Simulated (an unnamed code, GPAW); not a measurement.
# Cost against accuracy in the optics of BaPb2N2 (model structure), part 2 of 2

How far do the settings move the optical read-outs of BaPb2N2 (model structure)? The cell was made here by substitution or stacking, whether or not such a phase is known. The cell is first relaxed with the unnamed code.

GPAW 26.7.0; DFT, revPBE, plane-wave PAW (GPAW data sets), scalar-relativistic, RPA, optical limit.

So far. Step 8 (Broadening, 0.5 eV): The static polarisability goes from 7.22 to 7.08 Å. Step 9 (Scissors of 1 eV): The static polarisability goes from 7.22 to 5.71 Å.

**11. Dielectric function on the coarser mesh, 6×6×1**

This step: DFT, revPBE, plane-wave PAW (GPAW data sets), scalar-relativistic, RPA, optical limit (GPAW 26.7.0).

Input file df.py:

```python
from gpaw.response.df import DielectricFunction

df = DielectricFunction('full.gpw', frequencies={'type': 'nonlinear', 'domega0': 0.03, 'omega2': 8},
                        ecut=50,
                        eta=0.2,
                        nbands=73,
                        truncation='2D',
                        txt='df.txt')
for direction in ['x']:
    df.get_polarizability(xc='RPA', direction=direction, filename=f'df_{direction}.csv')
```

Run with:

```console
OMP_NUM_THREADS=1 python df.py
```

Read-outs, printed or worked out from the files:

```
static polarisability along x : 7.868 Å
```

The sum runs over mesh points 0.32 Å⁻¹ apart with no interpolation, so peaks are partly noise of the mesh; over so small a direct gap single mesh points weigh heavily, so ε∞, n and their changes from run to run can be far off.

The absorbance of the free sheet has structure finer than the step of the table below, so its rows give means over 0.5 eV, whole bins alone (the curve runs from 0 to 17.5 eV). Peaks (eV: height): base run 3.18: 19.0, 5.97: 17.7, 15.44: 7.04; dielectric function on the coarser mesh, 6×6×1 2.94: 20.7, 4.33: 18.3, 5.97: 18.5, 15.63: 7.93.

The runs together. The absorbance of the free sheet by photon energy; means over each step:

```
photon energy (eV)  base run (%)  dielectric function on the coarser mesh, 6×6×1 (%)
               0.5        0.0540                                              0.0731
               1.0         0.287                                               0.444
               1.5          1.50                                                2.87
               2.0          4.14                                                3.91
               2.5          9.66                                                12.0
               3.0          17.3                                                19.3
               3.5          17.7                                                15.0
               4.0          18.1                                                16.9
               4.5          17.3                                                17.5
               5.0          14.7                                                15.8
               5.5          14.8                                                15.3
               6.0          16.8                                                17.0
               6.5          12.5                                                11.8
               7.0          9.56                                                9.41
               7.5          8.39                                                8.33
               8.0          7.06                                                7.07
               8.5          7.25                                                7.08
               9.0          7.35                                                8.17
               9.5          7.10                                                7.04
              10.0          6.24                                                5.92
              10.5          5.53                                                5.80
              11.0          5.10                                                4.93
              11.5          4.64                                                4.53
              12.0          4.51                                                4.46
              12.5          4.79                                                4.78
              13.0          5.74                                                5.48
              13.5          5.96                                                6.01
              14.0          5.59                                                6.08
              14.5          6.30                                                6.71
              15.0          6.84                                                6.25
              15.5          6.82                                                7.29
              16.0          6.44                                                5.78
              16.5          5.89                                                5.67
              17.0          5.85                                                6.33
```

The static polarisability goes from 7.22 to 7.87 Å.

**12. Result**

Missteps, static runs and runs along another axis are left out of this table.

The runs compared:

```
no.                                             run  static polarisability along x (Å)
  1                        dielectric function, RPA                              7.221
  2                                     fewer bands                              7.101
  3                              broadening, 0.5 eV                              7.080
  4                                scissors of 1 eV                              5.713
  5  dielectric function on the coarser mesh, 6×6×1                              7.868
```

**13. What came out**

- static polarisability along x: 7.22 Å

The static polarisability moves most in “scissors of 1 eV” (-21 %), “dielectric function on the coarser mesh, 6×6×1” (+9 %) and “broadening, 0.5 eV” (-2 %). On the mesh the gap is 1.08 eV and the least direct gap 1.08 eV. Across the runs of step 12 the static polarisability along x runs from 5.71 Å (scissors of 1 eV) to 7.87 Å (dielectric function on the coarser mesh, 6×6×1). Excitons and phonon-assisted transitions are missing; revPBE gaps are as a rule too small, which pulls the onset down and the polarisability up, while the missing spin-orbit coupling works the other way with such heavy atoms. Spin-orbit coupling is left out although heavy atoms are present. The curves end at 17 eV, about where the summed bands run out. GPAW gives the polarisability directly, with the Coulomb interaction cut off across the sheet. The mesh misses the corner K of the hexagonal zone, so gaps read from it can be too wide where band edges lie there. In the base run the sum runs over mesh points 0.14 Å⁻¹ apart with no interpolation, so peaks are partly noise of the mesh; over so small a direct gap single mesh points weigh heavily, so ε∞, n and their changes from run to run can be far off. Besides steps told in other documents, this task had 1 step that the program refused or didn't finish; those not told in a step above aren't shown.

[Machine, clock and banner lines and Python warnings are left out of the logs.]

[Logs are printed without paths, hosts, clocks, repeated set-up lines and the standing remarks that a program may print on its own settings, such as how far it seeks lower states.]

[Hosts, paths, dates, database ids (printed as entryN), source tags and the programs' standing remarks are cut or masked in the printed files.]
